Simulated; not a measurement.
## CdO (Monteponite, Fm-3m): phonons and vibrational spectra

Wanted: phonon frequencies of CdO (Monteponite, Fm-3m) and what follows from them.

Method: DFT PBEsol, scalar-relativistic, plane waves, PAW.

Experimental background.

“Correlations of charge neutrality level with electronic structure and p-d hybridization” (2017, pmc:5244377) quotes from earlier work for CdO, rocksalt (literature value from the 1960s): infrared mode (zone-centre TO) 262 cm⁻¹ [Literature value from 1960s infrared work, described only as suggested; sample details …].

Most raw output is cut from this account.

## (1) The starting structure

The structure is cubic, space group Fm-3m (No. 225). Conventional cell: a = 4.699 Å, b = 4.699 Å, c = 4.699 Å, α = 90.00°, β = 90.00°, γ = 90.00°. Nearest to Cd lie 6 O at 2.35 Å. O has 6 Cd at 2.35 Å nearest. Farther neighbours and most contacts between anions are not listed.

## (2) Relaxation

Harmonic phonons are second derivatives at a point where the forces vanish, and they are wanted at zero stress, so atoms and cell are relaxed first.

The input, input.yaml:

```yaml
crystal:
  lattice:
    - [0.0, 2.3495, 2.3495]
    - [2.3495, 0.0, 2.3495]
    - [2.3495, 2.3495, 0.0]
  atoms:
    - { symbol: Cd, position: [0.0, 0.0, 0.0] }
    - { symbol: O, position: [0.5, 0.5, 0.5] }
kpoints:
  mp_grid: { grid: [18, 18, 18] }
hamiltonian:
  xc: pbesol
scf:
  occupations: { method: gaussian, width: 0.1 }
output:
  forces: true
  stress: true
  eigenvalues: true
relax:
  adjacent_minimum: "off"
  f_tol: 0.005
  max_steps: 80
  cell: { stress_tol: 0.05 }
```

On the command line:

```
dft run input.yaml --threads 4 --pin off --max-ram 8192MiB --backend cpu --events-out ev --progress --plain --runs-dir out
```

The job ended after 3.7 s (4 threads of Arm Neoverse V2, shared host; peak memory 0.38 GiB; 13 s of CPU time).

Relaxation path:

```tsv
step	energy less that of the first step (eV)	largest force component (eV/Å)	pressure (GPa)	volume (Å³)
1	0.0000	0.0000	-0.79	25.94
2	-0.0009	0.0000	0.18	25.77
3	-0.0008	0.0000	0.00	25.80
4*	-0.0003	0.0000	-0.03	25.80
```

Relaxation steps marked * repeat the geometry before them on a plane-wave basis chosen anew for their cell, so energy and pressure can jump there.

Forces are held to the 48 operations that the run works with; a distortion that breaks them can't arise in this run.

```tsv
conventional cell, symmetrised	before	after	change
a (Å)	4.699	4.691	-0.2 %
b (Å)	4.699	4.691	-0.2 %
c (Å)	4.699	4.691	-0.2 %
volume (Å³/atom)	12.97	12.90	-0.5 %
```

The relaxed structure:

```
Cd O
1.0
     0.00000    2.34536    2.34536
     2.34536    0.00000    2.34536
     2.34536    2.34536    0.00000
Cd O
1 1
Cartesian
  0.0000 0.0000 0.0000
  2.3454 2.3454 2.3454
```

Numbers from this step:

| Property | Result |
| --- | --- |
| pressure | -0.02820 GPa |
| volume per atom | 12.90 Å³ |
| gap on the k-mesh | 0 eV |

In this step the volume went from 12.97 to 12.90 Å³/atom.

## (3) Relaxing to small forces for the phonons

Phonons need a cell at rest on their own settings, so the relaxation is repeated with tight tolerances on forces and stress on the k mesh and occupations of the first response run.

input.yaml, the sections that differ from step 2:

```yaml
crystal:
  lattice:
    - [0.0, 2.3453603848, 2.3453603848]
    - [2.3453603848, 0.0, 2.3453603848]
    - [2.3453603848, 2.3453603848, 0.0]
  atoms:
    - { symbol: Cd, position: [0.0, 0.0, 0.0] }
    - { symbol: O, position: [0.5, 0.5, 0.5] }
scf:
  occupations: { method: methfessel_paxton, width: 0.2 }
relax:
  adjacent_minimum: "off"
  f_tol: 0.001
  max_steps: 60
  cell: { stress_tol: 0.01 }
# kpoints, hamiltonian, output: as in step 2
```

Elapsed: 3.7 s, on 4 threads; peak memory 0.38 GiB.

Little changed from the start: no atom moved by 0.005 Å and no cell edge by 0.1 %.

Numbers from this step:

| Property | Result |
| --- | --- |
| pressure | -0.001797 GPa |

The forces vanish by symmetry and the pressure is -0.002 GPa, within the tolerances set. The cell now holds 12.90 Å³/atom.

## (4) Zone-centre response

The zone centre is the only wavevector solved here; it holds the modes that light can see, as far as symmetry allows. No field response is asked, since the mesh shows no gap.

input.yaml, the sections that differ from step 3:

```yaml
crystal:
  lattice:
    - [0.0, 2.3450911328, 2.3450911328]
    - [2.3450911328, 0.0, 2.3450911328]
    - [2.3450911328, 2.3450911328, 0.0]
  atoms:
    - { symbol: Cd, position: [0.0, 0.0, 0.0] }
    - { symbol: O, position: [0.5, 0.5, 0.5] }
output:
  eigenvalues: true
phonons:
  method: dfpt
# kpoints, hamiltonian, scf: as in step 3
# relax: removed
```

Elapsed: 12 s, on 4 threads; peak memory 0.8 GiB.

Numbers from this step:

* sum-rule residual before enforcement: 3.02e-5 eV/Å²
* point group: m-3m
* highest optical mode at the zone centre (no LO-TO term): 253.2 cm⁻¹
* lowest optical zone-centre mode: 253.2 cm⁻¹

Patterns of degenerate modes are one choice out of their space. The modes at Γ (shares of kinetic energy by element, %):

```tsv
mode	frequency (cm⁻¹)	symmetry	Cd %	O %
1	0.0	acoustic	88	12
2	0.0	acoustic	88	12
3	0.0	acoustic	88	12
4	253.2	T1u	12	88
5	253.2	T1u	12	88
6	253.2	T1u	12	88
```

Displacements in mode 5 (253.2 cm⁻¹), the largest set to 1:
```
Cd1  0.00  0.02 -0.14
O2   0.00 -0.12  1.00
```

Before it was imposed, the acoustic sum rule was missed by 3.0e-5 eV/Å². Small misses are needed for a sound result but don't prove that mesh and cutoff are converged. The lowest optical mode is real, 253 cm⁻¹.

## (5) Results

| Quantity | Value |
| --- | --- |
| space group after relaxation (within 0.01 Å) | Fm-3m |
| volume per atom | 12.9 Å³ |
| electronic character | no gap on this mesh |
| highest optical mode at the zone centre (no LO-TO term) | 253 cm⁻¹ |
| lowest optical zone-centre mode | 253 cm⁻¹ |
| imaginary modes at Γ (the only wavevector solved) | none |

**Reading.** The structure is stable against zone-centre distortions, since no mode there is imaginary; other wavevectors were not solved, so zone-boundary instabilities are untested. The optical modes at Γ form one degenerate level at 253 cm⁻¹. No dispersion was computed. The highest mode in this list at Γ, 253.2 cm⁻¹, is mostly motion of O (88 % of the kinetic energy). With no gap, or one that is small against the smearing, the frequencies hang on the k mesh and the smearing, most of all near Kohn anomalies. A semilocal functional can close a gap that the real compound would have, so the metallic treatment may be an artefact of the level. These are harmonic frequencies at zero temperature: anharmonic shifts, linewidths and thermal expansion are left out.

Calculation against experiment:

```
                            quantity  measured   PBEsol, PAW
infrared mode, zone-centre TO (cm⁻¹)       262  253 (-3.4 %)
```

Measured values from pmc:5244377 (2017).

**Verdict.** The infrared mode is off by -3.4 %: fair agreement. The grades are ours: good and fair within 3 and 7 % for the infrared mode. Zero-point motion and thermal expansion are not in the computed infrared mode.

[Logs are printed without paths, hosts, clocks, repeated set-up lines and the standing remarks that a program may print on its own settings, such as how far it seeks lower states.]

[Hosts, paths, dates, database ids (printed as entryN), source tags and the programs' standing remarks are cut or masked in the printed files.]
